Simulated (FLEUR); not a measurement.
# How the functional moves the magnetism of EuO, part 2 of 4

How far do the magnetic results of EuO hang on the functional?

FLEUR MaX-R8.1; several functionals, all with U = 6.7 eV, J = 0.7 eV on Eu f; all-electron FLAPW, Dirac cores, scalar-relativistic bands.

So far, largest spin moment in the muffin-tin sphere (μB): step 2 (rung 1 (LDA (VWN)), start ferro +) 6.94; step 3 (rung 1 (LDA (VWN)), start antiferro q=(0,1/2,1/2) +-) 6.91.

## Step 4: Set 2 (PBE), start ferro +

Level of this step: PBE with U = 6.7 eV, J = 0.7 eV on Eu f; all-electron FLAPW, Dirac cores, scalar-relativistic bands (FLEUR).

The k list default-1 (kpts.xml, not shown) is a Γ-centred 8×8×8 mesh.

The input, inp.xml:

```
<?xml version="1.0" encoding="UTF-8" standalone="no"?>
<fleurInput fleurInputVersion="0.39">
   <comment>
      EuO
   </comment>
   <calculationSetup>
      <cutoffs Kmax="3.6" Gmax="10.8" GmaxXC="10.8" numbands="0"/>
      <scfLoop itmax="130" minDistance="0.0001" maxIterBroyd="15" imix="Anderson" alpha="0.05" precondParam="0.0" spinf="2.0" sdNocoIR="T"/>
      <coreElectrons ctail="T" frcor="F" kcrel="0" coretail_lmax="0"/>
      <xcFunctional name="pbe" relativisticCorrections="F"/>
      <magnetism jspins="2"/>
      <soc l_soc="F" theta="0.0" phi="0.0" spav="F"/>
      <expertModes spex="0" secvar="F"/>
      <geometryOptimization l_f="F" forcealpha="1.0" forcemix="BFGS" epsdisp="0.00001" epsforce="0.00001"/>
      <ldaU l_linMix="F" mixParam="0.05" spinf="1.0"/>
   </calculationSetup>
   <cell>
      <bzIntegration valenceElectrons="23.0" mode="hist" fermiSmearingEnergy="0.00110248">
         <kPointListSelection listName="default-1"/>
         <xi:include xmlns:xi="http://www.w3.org/2001/XInclude" href="kpts.xml"> </xi:include>
      </bzIntegration>
      <xi:include xmlns:xi="http://www.w3.org/2001/XInclude" href="sym.xml"> </xi:include>
      <bulkLattice scale="1.0">
         <bravaisMatrix>
            <row-1>    0.0000000000000000     4.8602811061649698     4.8602811061649698</row-1>
            <row-2>    4.8602811061649698     0.0000000000000000     4.8602811061649698</row-2>
            <row-3>    4.8602811061649698     4.8602811061649698     0.0000000000000000</row-3>
         </bravaisMatrix>
      </bulkLattice>
   </cell>
   <atomSpecies>
      <species name="Europium (7.000" element="Eu" atomicNumber="63">
         <mtSphere radius="2.8" gridPoints="925" logIncrement="0.014"/>
         <atomicCutoffs lmax="10" lnonsphr="8"/>
         <electronConfig flipSpins="F">
            <coreConfig>(1s1/2) (2s1/2) (2p1/2) (2p3/2) (3s1/2) (3p1/2) (3p3/2) (4s1/2) (3d3/2) (3d5/2) (4p1/2) (4p3/2) (4d3/2) (4d5/2)</coreConfig>
            <valenceConfig>(5s1/2) (5p1/2) (5p3/2) (6s1/2) (4f5/2) (4f7/2)</valenceConfig>
            <stateOccupation state="(4f5/2)" spinUp="3.0" spinDown="0.0"/>
            <stateOccupation state="(4f7/2)" spinUp="4.0" spinDown="0.0"/>
         </electronConfig>
         <energyParameters s="6" p="6" d="5" f="4"/>
         <ldaU l="3" U="6.7" J="0.7" l_amf="F"/>
         <lo type="SCLO" l="0" n="5" eDeriv="0"/>
         <lo type="SCLO" l="1" n="5" eDeriv="0"/>
      </species>
      <species name="Oxygen (O)" element="O" atomicNumber="8">
         <mtSphere radius="1.71" gridPoints="565" logIncrement="0.019"/>
         <atomicCutoffs lmax="6" lnonsphr="4"/>
         <electronConfig flipSpins="F">
            <coreConfig>(1s1/2)</coreConfig>
            <valenceConfig>(2s1/2) (2p1/2) (2p3/2)</valenceConfig>
            <stateOccupation state="(2p1/2)" spinUp="0.666667" spinDown="0.666667"/>
            <stateOccupation state="(2p3/2)" spinUp="1.333333" spinDown="1.333333"/>
         </electronConfig>
         <energyParameters s="2" p="2" d="3" f="4"/>
      </species>
   </atomSpecies>
   <atomGroups>
      <atomGroup species="Europium (7.000">
         <relPos label="                   1">.0000000000 .0000000000 .0000000000</relPos>
         <force calculate="T" relaxXYZ="TTT"/>
      </atomGroup>
      <atomGroup species="Oxygen (O)">
         <relPos label="                   2">1.000/2.000 1.000/2.000 1.000/2.000</relPos>
         <force calculate="T" relaxXYZ="TTT"/>
      </atomGroup>
   </atomGroups>
   <output dos="F" band="F" slice="F">
      <bandDOS minEnergy="-.5*Htr" maxEnergy="0.5*Htr" sigma="0.015" storeEVData="T"/>
      <plotting iplot="0" polar="F">
         <plot TwoD="T" vec1="  1.0  0.0  0.0" vec2="  0.0  1.0  0.0" vec3="  0.0  0.0  1.0" zero="  0.0  0.0  0.0" file="plot"/>
      </plotting>
      <moessbauerParams electricFieldGradient="F" isomerShift="F" coreHyperfine="F" valenceHyperfine="F"/>
   </output>
</fleurInput>
```

The input, crystal.txt:

```
EuO
&input film=F cartesian=F /
0.00000000000  2.57195000000  2.57195000000
2.57195000000  0.00000000000  2.57195000000
2.57195000000  2.57195000000  0.00000000000
1.8897261246
1.0 1.0 1.0

2
63 0.00000000000  0.00000000000  0.00000000000 : 7.000
8 0.50000000000  0.50000000000  0.50000000000

&kpt div1=8 div2=8 div3=8 gamma=T /
```

Started as:

```console
$ OMP_NUM_THREADS=1 inpgen -f crystal.txt > inpgen.log  # inp.xml is then edited as shown
$ OMP_NUM_THREADS=1 mpirun -n 2 fleur_MPI > fleur.log
```

Log:

```text
[banner, memory and clock lines left out]
Welcome to FLEUR        (www.flapw.de)
      MaX-Release 8.1          (www.max-centre.eu)

 ========== k-point set info ==========
 Selected k-point list: default-1
 k-point list type: mesh
 0 x 0 x 0
 Number of k points: 30

 [... set-up left out ...]
 no density matrix found ... skipping LDA+U
 Reset of history
 Iteration:     1   Distance:      52.24743387 me/bohr^3
 Iteration:     2   Distance:      15.76720313 me/bohr^3
 Iteration:     3   Distance:      13.21093778 me/bohr^3
 Iteration:     4   Distance:      21.07797905 me/bohr^3
[...]
[... left out ...]
            <freeEnergy value="-10927.8453594384"/>
            <extrapolationTo0K value="-10927.8453591671"/>
         </totalEnergy>
         [... left out ...]
         <ldaUDensityMatrixConvergence>
            <distance spin="1" distance="0.000001"/>
            <distance spin="2" distance="0.000000"/>
         </ldaUDensityMatrixConvergence>
         <densityConvergence units="me/bohr^3">
            <chargeDensity spin="1" distance="0.0000647912"/>
            <chargeDensity spin="2" distance="0.0000393732"/>
            <overallChargeDensity distance="0.0000671225"/>
            <spinDensity distance="0.0000836114"/>
         </densityConvergence>
      </iteration>
```

It took 18 s on 2 MPI ranks of Intel Xeon Platinum 8488C (Sapphire Rapids), shared host; peak memory 0.17 GiB.

This step gave:

```
free energy                                                       : -297361.8209 eV
program's band gap on this mesh (in a metal only a level spacing) : 0.3074 eV
magnetization                                                     : 7 μB
final state                                                       : ferromagnetic, with opposed induced moments
largest moment                                                    : 6.952 μB
```

The largest moment moves by +0.01 μB from set 1, at 1.4 times its CPU time.

## Step 5: Set 2 (PBE), start antiferro q=(0,1/2,1/2) +-

The k list default-1 (kpts.xml, not shown) is a Γ-centred 8×4×8 mesh.

inp.xml: that of step 4 with these lines changed.

```diff
@@ -17,3 +17,3 @@
    <cell>
-      <bzIntegration valenceElectrons="23.0" mode="hist" fermiSmearingEnergy="0.00110248">
+      <bzIntegration valenceElectrons="46.0" mode="hist" fermiSmearingEnergy="0.00110248">
          <kPointListSelection listName="default-1"/>
@@ -25,4 +25,4 @@
             <row-1>    0.0000000000000000     4.8602811061649698     4.8602811061649698</row-1>
-            <row-2>    4.8602811061649698     0.0000000000000000     4.8602811061649698</row-2>
-            <row-3>    4.8602811061649698     4.8602811061649698     0.0000000000000000</row-3>
+            <row-2>    9.7205622123299396     0.0000000000000000     9.7205622123299396</row-2>
+            <row-3>    9.7205622123299396     4.8602811061649698     4.8602811061649698</row-3>
          </bravaisMatrix>
@@ -39,2 +39,16 @@
             <stateOccupation state="(4f7/2)" spinUp="4.0" spinDown="0.0"/>
+         </electronConfig>
+         <energyParameters s="6" p="6" d="5" f="4"/>
+         <ldaU l="3" U="6.7" J="0.7" l_amf="F"/>
+         <lo type="SCLO" l="0" n="5" eDeriv="0"/>
+         <lo type="SCLO" l="1" n="5" eDeriv="0"/>
+      </species>
+      <species name="Europium (-7.000" element="Eu" atomicNumber="63">
+         <mtSphere radius="2.8" gridPoints="925" logIncrement="0.014"/>
+         <atomicCutoffs lmax="10" lnonsphr="8"/>
+         <electronConfig flipSpins="F">
+            <coreConfig>(1s1/2) (2s1/2) (2p1/2) (2p3/2) (3s1/2) (3p1/2) (3p3/2) (4s1/2) (3d3/2) (3d5/2) (4p1/2) (4p3/2) (4d3/2) (4d5/2)</coreConfig>
+            <valenceConfig>(5s1/2) (5p1/2) (5p3/2) (6s1/2) (4f5/2) (4f7/2)</valenceConfig>
+            <stateOccupation state="(4f5/2)" spinUp="0.0" spinDown="3.0"/>
+            <stateOccupation state="(4f7/2)" spinUp="0.0" spinDown="4.0"/>
          </electronConfig>
@@ -62,4 +76,12 @@
       </atomGroup>
+      <atomGroup species="Europium (-7.000">
+         <relPos label="                   2">.0000000000 1.000/2.000 .0000000000</relPos>
+         <force calculate="T" relaxXYZ="TTT"/>
+      </atomGroup>
       <atomGroup species="Oxygen (O)">
-         <relPos label="                   2">1.000/2.000 1.000/2.000 1.000/2.000</relPos>
+         <relPos label="                   3">1.000/2.000 .0000000000 1.000/2.000</relPos>
+         <force calculate="T" relaxXYZ="TTT"/>
+      </atomGroup>
+      <atomGroup species="Oxygen (O)">
+         <relPos label="                   4">1.000/2.000 1.000/2.000 1.000/2.000</relPos>
          <force calculate="T" relaxXYZ="TTT"/>
```

The input, crystal.txt:

```
EuO
&input film=F cartesian=F /
0.00000000000  2.57195000000  2.57195000000
5.14390000000  0.00000000000  5.14390000000
5.14390000000  2.57195000000  2.57195000000
1.8897261246
1.0 1.0 1.0

4
63 0.00000000000  0.00000000000  0.00000000000 : 7.000
63 0.00000000000  0.50000000000  0.00000000000 : -7.000
8 0.50000000000  0.00000000000  0.50000000000
8 0.50000000000  0.50000000000  0.50000000000

&kpt div1=8 div2=4 div3=8 gamma=T /
```

Log:

```text
[banner, memory and clock lines left out]
Welcome to FLEUR        (www.flapw.de)
      MaX-Release 8.1          (www.max-centre.eu)

 ========== k-point set info ==========
 Selected k-point list: default-1
 k-point list type: mesh
 8 x 4 x 8
 Number of k points: 78

 [... set-up left out ...]
 no density matrix found ... skipping LDA+U
 Reset of history
 Iteration:     1   Distance:      54.33003759 me/bohr^3
 Iteration:     2   Distance:      18.54249488 me/bohr^3
 Iteration:     3   Distance:      14.24600853 me/bohr^3
 Iteration:     4   Distance:      11.19080121 me/bohr^3
[...]
[... left out ...]
            <freeEnergy value="-21855.6891163184"/>
            <extrapolationTo0K value="-21855.6891163184"/>
         </totalEnergy>
         [... left out ...]
         <ldaUDensityMatrixConvergence>
            <distance spin="1" distance="0.000001"/>
            <distance spin="2" distance="0.000001"/>
         </ldaUDensityMatrixConvergence>
         <densityConvergence units="me/bohr^3">
            <chargeDensity spin="1" distance="0.0000460527"/>
            <chargeDensity spin="2" distance="0.0000460527"/>
            <overallChargeDensity distance="0.0000628031"/>
            <spinDensity distance="0.0000673734"/>
         </densityConvergence>
      </iteration>
```

The job ended after 2.2 min (2 MPI ranks; peak memory 0.3 GiB).

This step gave:

| Property | Result |
| --- | --- |
| free energy | -594723.5982 eV |
| program's band gap on this mesh (in a metal only a level spacing) | 0.7592 eV |
| magnetization | 0 μB |
| final state | antiferromagnetic |
| largest moment | 6.923 μB |

This start lies +21.8 meV a seeded atom from the first, a change of -0.2 meV since set 1; its largest moment is 6.92 μB.

## Step 6: Set 3 (PBEsol), start ferro +

The k list default-1 (kpts.xml, not shown) is a Γ-centred 8×8×8 mesh.

inp.xml: that of step 5 with these lines changed.

```diff
@@ -9,3 +9,3 @@
       <coreElectrons ctail="T" frcor="F" kcrel="0" coretail_lmax="0"/>
-      <xcFunctional name="pbe" relativisticCorrections="F"/>
+      <xcFunctional name="PBEs" relativisticCorrections="F"/>
       <magnetism jspins="2"/>
@@ -17,3 +17,3 @@
    <cell>
-      <bzIntegration valenceElectrons="46.0" mode="hist" fermiSmearingEnergy="0.00110248">
+      <bzIntegration valenceElectrons="23.0" mode="hist" fermiSmearingEnergy="0.00110248">
          <kPointListSelection listName="default-1"/>
@@ -25,4 +25,4 @@
             <row-1>    0.0000000000000000     4.8602811061649698     4.8602811061649698</row-1>
-            <row-2>    9.7205622123299396     0.0000000000000000     9.7205622123299396</row-2>
-            <row-3>    9.7205622123299396     4.8602811061649698     4.8602811061649698</row-3>
+            <row-2>    4.8602811061649698     0.0000000000000000     4.8602811061649698</row-2>
+            <row-3>    4.8602811061649698     4.8602811061649698     0.0000000000000000</row-3>
          </bravaisMatrix>
@@ -39,16 +39,2 @@
             <stateOccupation state="(4f7/2)" spinUp="4.0" spinDown="0.0"/>
-         </electronConfig>
-         <energyParameters s="6" p="6" d="5" f="4"/>
-         <ldaU l="3" U="6.7" J="0.7" l_amf="F"/>
-         <lo type="SCLO" l="0" n="5" eDeriv="0"/>
-         <lo type="SCLO" l="1" n="5" eDeriv="0"/>
-      </species>
-      <species name="Europium (-7.000" element="Eu" atomicNumber="63">
-         <mtSphere radius="2.8" gridPoints="925" logIncrement="0.014"/>
-         <atomicCutoffs lmax="10" lnonsphr="8"/>
-         <electronConfig flipSpins="F">
-            <coreConfig>(1s1/2) (2s1/2) (2p1/2) (2p3/2) (3s1/2) (3p1/2) (3p3/2) (4s1/2) (3d3/2) (3d5/2) (4p1/2) (4p3/2) (4d3/2) (4d5/2)</coreConfig>
-            <valenceConfig>(5s1/2) (5p1/2) (5p3/2) (6s1/2) (4f5/2) (4f7/2)</valenceConfig>
-            <stateOccupation state="(4f5/2)" spinUp="0.0" spinDown="3.0"/>
-            <stateOccupation state="(4f7/2)" spinUp="0.0" spinDown="4.0"/>
          </electronConfig>
@@ -76,12 +62,4 @@
       </atomGroup>
-      <atomGroup species="Europium (-7.000">
-         <relPos label="                   2">.0000000000 1.000/2.000 .0000000000</relPos>
-         <force calculate="T" relaxXYZ="TTT"/>
-      </atomGroup>
       <atomGroup species="Oxygen (O)">
-         <relPos label="                   3">1.000/2.000 .0000000000 1.000/2.000</relPos>
-         <force calculate="T" relaxXYZ="TTT"/>
-      </atomGroup>
-      <atomGroup species="Oxygen (O)">
-         <relPos label="                   4">1.000/2.000 1.000/2.000 1.000/2.000</relPos>
+         <relPos label="                   2">1.000/2.000 1.000/2.000 1.000/2.000</relPos>
          <force calculate="T" relaxXYZ="TTT"/>
```

The input, crystal.txt:

```
EuO
&input film=F cartesian=F /
0.00000000000  2.57195000000  2.57195000000
2.57195000000  0.00000000000  2.57195000000
2.57195000000  2.57195000000  0.00000000000
1.8897261246
1.0 1.0 1.0

2
63 0.00000000000  0.00000000000  0.00000000000 : 7.000
8 0.50000000000  0.50000000000  0.50000000000

&kpt div1=8 div2=8 div3=8 gamma=T /
```

Log:

```text
[banner, memory and clock lines left out]
Welcome to FLEUR        (www.flapw.de)
      MaX-Release 8.1          (www.max-centre.eu)

 ========== k-point set info ==========
 Selected k-point list: default-1
 k-point list type: mesh
 0 x 0 x 0
 Number of k points: 30

 [... set-up left out ...]
 no density matrix found ... skipping LDA+U
 Reset of history
 Iteration:     1   Distance:      55.07777553 me/bohr^3
 Iteration:     2   Distance:      14.86302744 me/bohr^3
 Iteration:     3   Distance:      12.46246711 me/bohr^3
 Iteration:     4   Distance:      21.65940109 me/bohr^3
[...]
[... left out ...]
            <freeEnergy value="-10923.8484865226"/>
            <extrapolationTo0K value="-10923.8484849133"/>
         </totalEnergy>
         [... left out ...]
         <ldaUDensityMatrixConvergence>
            <distance spin="1" distance="0.000001"/>
            <distance spin="2" distance="0.000000"/>
         </ldaUDensityMatrixConvergence>
         <densityConvergence units="me/bohr^3">
            <chargeDensity spin="1" distance="0.0000814479"/>
            <chargeDensity spin="2" distance="0.0000424996"/>
            <overallChargeDensity distance="0.0000880463"/>
            <spinDensity distance="0.0000955396"/>
         </densityConvergence>
      </iteration>
```

Elapsed: 19 s, on 2 MPI ranks; peak memory 0.16 GiB; 37 s of CPU time.

Numbers from this step:

| Property | Result |
| --- | --- |
| free energy | -297253.0605 eV |
| program's band gap on this mesh (in a metal only a level spacing) | 0.1751 eV |
| magnetization | 7 μB |
| final state | ferromagnetic, with opposed induced moments |
| largest moment | 6.948 μB |

The largest moment is that of set 2, at 1.1 times its CPU time.

## Step 7: Set 3 (PBEsol), start antiferro q=(0,1/2,1/2) +-

The k list default-1 (kpts.xml, not shown) is a Γ-centred 8×4×8 mesh.

inp.xml: that of step 6 with these lines changed.

```diff
@@ -17,3 +17,3 @@
    <cell>
-      <bzIntegration valenceElectrons="23.0" mode="hist" fermiSmearingEnergy="0.00110248">
+      <bzIntegration valenceElectrons="46.0" mode="hist" fermiSmearingEnergy="0.00110248">
          <kPointListSelection listName="default-1"/>
@@ -25,4 +25,4 @@
             <row-1>    0.0000000000000000     4.8602811061649698     4.8602811061649698</row-1>
-            <row-2>    4.8602811061649698     0.0000000000000000     4.8602811061649698</row-2>
-            <row-3>    4.8602811061649698     4.8602811061649698     0.0000000000000000</row-3>
+            <row-2>    9.7205622123299396     0.0000000000000000     9.7205622123299396</row-2>
+            <row-3>    9.7205622123299396     4.8602811061649698     4.8602811061649698</row-3>
          </bravaisMatrix>
@@ -39,2 +39,16 @@
             <stateOccupation state="(4f7/2)" spinUp="4.0" spinDown="0.0"/>
+         </electronConfig>
+         <energyParameters s="6" p="6" d="5" f="4"/>
+         <ldaU l="3" U="6.7" J="0.7" l_amf="F"/>
+         <lo type="SCLO" l="0" n="5" eDeriv="0"/>
+         <lo type="SCLO" l="1" n="5" eDeriv="0"/>
+      </species>
+      <species name="Europium (-7.000" element="Eu" atomicNumber="63">
+         <mtSphere radius="2.8" gridPoints="925" logIncrement="0.014"/>
+         <atomicCutoffs lmax="10" lnonsphr="8"/>
+         <electronConfig flipSpins="F">
+            <coreConfig>(1s1/2) (2s1/2) (2p1/2) (2p3/2) (3s1/2) (3p1/2) (3p3/2) (4s1/2) (3d3/2) (3d5/2) (4p1/2) (4p3/2) (4d3/2) (4d5/2)</coreConfig>
+            <valenceConfig>(5s1/2) (5p1/2) (5p3/2) (6s1/2) (4f5/2) (4f7/2)</valenceConfig>
+            <stateOccupation state="(4f5/2)" spinUp="0.0" spinDown="3.0"/>
+            <stateOccupation state="(4f7/2)" spinUp="0.0" spinDown="4.0"/>
          </electronConfig>
@@ -62,4 +76,12 @@
       </atomGroup>
+      <atomGroup species="Europium (-7.000">
+         <relPos label="                   2">.0000000000 1.000/2.000 .0000000000</relPos>
+         <force calculate="T" relaxXYZ="TTT"/>
+      </atomGroup>
       <atomGroup species="Oxygen (O)">
-         <relPos label="                   2">1.000/2.000 1.000/2.000 1.000/2.000</relPos>
+         <relPos label="                   3">1.000/2.000 .0000000000 1.000/2.000</relPos>
+         <force calculate="T" relaxXYZ="TTT"/>
+      </atomGroup>
+      <atomGroup species="Oxygen (O)">
+         <relPos label="                   4">1.000/2.000 1.000/2.000 1.000/2.000</relPos>
          <force calculate="T" relaxXYZ="TTT"/>
```

The input, crystal.txt:

```
EuO
&input film=F cartesian=F /
0.00000000000  2.57195000000  2.57195000000
5.14390000000  0.00000000000  5.14390000000
5.14390000000  2.57195000000  2.57195000000
1.8897261246
1.0 1.0 1.0

4
63 0.00000000000  0.00000000000  0.00000000000 : 7.000
63 0.00000000000  0.50000000000  0.00000000000 : -7.000
8 0.50000000000  0.00000000000  0.50000000000
8 0.50000000000  0.50000000000  0.50000000000

&kpt div1=8 div2=4 div3=8 gamma=T /
```

Log:

```text
[banner, memory and clock lines left out]
Welcome to FLEUR        (www.flapw.de)
      MaX-Release 8.1          (www.max-centre.eu)

 ========== k-point set info ==========
 Selected k-point list: default-1
 k-point list type: mesh
 8 x 4 x 8
 Number of k points: 78

 [... set-up left out ...]
 no density matrix found ... skipping LDA+U
 Reset of history
 Iteration:     1   Distance:      57.75370987 me/bohr^3
 Iteration:     2   Distance:      20.91382464 me/bohr^3
 Iteration:     3   Distance:      14.83831953 me/bohr^3
 Iteration:     4   Distance:      11.58538180 me/bohr^3
[...]
[... left out ...]
            <freeEnergy value="-21847.6951617201"/>
            <extrapolationTo0K value="-21847.6951617201"/>
         </totalEnergy>
         [... left out ...]
         <ldaUDensityMatrixConvergence>
            <distance spin="1" distance="0.000002"/>
            <distance spin="2" distance="0.000002"/>
         </ldaUDensityMatrixConvergence>
         <densityConvergence units="me/bohr^3">
            <chargeDensity spin="1" distance="0.0000548105"/>
            <chargeDensity spin="2" distance="0.0000548104"/>
            <overallChargeDensity distance="0.0000703803"/>
            <spinDensity distance="0.0000840438"/>
         </densityConvergence>
      </iteration>
```

It took 2.1 min on 2 MPI ranks; peak memory 0.3 GiB; 4.2 min of CPU time.

Numbers from this step:

```yaml
free_energy: -594506.0716 eV
program_s_band_gap_on_this_mesh_in_a_metal_only_a_level_spacing: 0.6255 eV
magnetization: 0 μB
final_state: antiferromagnetic
largest_moment: 6.917 μB
```

This start lies +24.6 meV a seeded atom from the first, a change of +2.8 meV since set 2; its largest moment is 6.92 μB.

(Continued in part 3 of 4.)

[Logs and program files are shortened in this print: banners, set-up blocks, solver, clock and traceback lines can be left out without a mark of their own.]

[Logs are printed without paths, hosts, clocks, repeated set-up lines and the standing remarks that a program may print on its own settings, such as how far it seeks lower states.]

[Hosts, paths, dates, database ids (printed as entryN), source tags and the programs' standing remarks are cut or masked in the printed files.]

[Where a cell is said to come from a database of computed structures, the database is the Materials Project.]
